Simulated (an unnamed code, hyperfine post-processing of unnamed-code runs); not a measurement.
# Reading the 7Li spectrum of Li2MnP2O7

Calculated values: DFT, PBEsol+U, plane-wave PAW, default files (PAW set soft_2), collinear spin, scalar-relativistic (unnamed code), contact and point-dipole shifts scaled to 340 K with Θ = 0 K (a pure Curie law); spin-only moments, above the ordering temperature.

```xyz
24
Lattice="7.8340 0.0000 0.0000 0.0000 7.8340 0.0000 0.0000 0.0000 5.1209" Properties=species:S:1:pos:R:3 pbc="T T T"
Mn    0.0000    0.0000    0.0000
Mn    3.9170    3.9170    0.0000
P     6.7357    2.8187    4.5902
P     2.8187    1.0982    0.5307
P     5.0152    6.7357    0.5307
P     1.0982    5.0152    4.5902
O     5.4546    3.2964    3.8690
O     3.2964    2.3794    1.2519
O     7.2133    1.5376    3.8690
O     1.5376    0.6206    1.2519
O     6.2963    7.2133    1.2519
O     0.6206    6.2963    3.8690
O     4.5376    5.4546    1.2519
O     2.3794    4.5376    3.8690
O     6.6141    2.6971    0.9607
O     2.6971    1.2199    4.1602
O     5.1369    6.6141    4.1602
O     1.2199    5.1369    0.9607
O     3.9170    0.0000    0.9539
O     0.0000    3.9170    4.1670
Li    1.8322    2.0848    2.7498
Li    5.7491    1.8322    2.3712
Li    2.0848    6.0018    2.3712
Li    6.0018    5.7491    2.7498
```

7Li MAS at 9.4 T (155.6 MHz), 20 kHz, 340 K; contact and dipolar shift alone, no orbital or quadrupolar part; lines under 1.5 % of the strongest are left out. NMR lines, with heights relative to the strongest:

| position (ppm) | intensity |
| --- | --- |
| -1274.9 | 2.4 |
| -1146.3 | 6.5 |
| -1017.7 | 15 |
| -889.1 | 26 |
| -760.6 | 37 |
| -632.0 | 37 |
| -503.4 | 30 |
| -374.9 | 27 |
| -246.3 | 42 |
| -117.7 | 42 |
| 10.9 | 37 |
| 139.4 | 47 |
| 268.0 | 48 |
| 396.6 | 77 |
| 525.2 | 97 |
| 653.7 | 100 |
| 782.3 | 59 |
| 910.9 | 26 |
| 1039.4 | 8.8 |
| 1168.0 | 2.5 |

**Question.** Which lines are isotropic ones rather than spinning sidebands, and which Li atoms give them?

Sidebands are spaced by 129 ppm (the spinning rate over the resonance of 155.6 MHz). An isotropic line need not be the tallest: it is the area-weighted centre of its own family of sidebands, and the one that stays put when the rate is changed. Isotropic shifts: 139 ppm for atom 21 and the 3 atoms equivalent to it (2 Mn through links of 137° (2)), reduced anisotropy -1243 ppm.

Measured cost: 19 s on 4 threads of Intel Xeon Platinum 8488C (Sapphire Rapids), shared host (unnamed code, SCF and fields at the nuclei, PBEsol+U, spin-polarised, Li2MnP2O7, 24 atoms, k-mesh 3×3×4, cutoff 420 eV).

[Logs are printed without paths, hosts, clocks, repeated set-up lines and the standing remarks that a program may print on its own settings, such as how far it seeks lower states.]

[Hosts, paths, dates, database ids (printed as entryN), source tags and the programs' standing remarks are cut or masked in the printed files.]
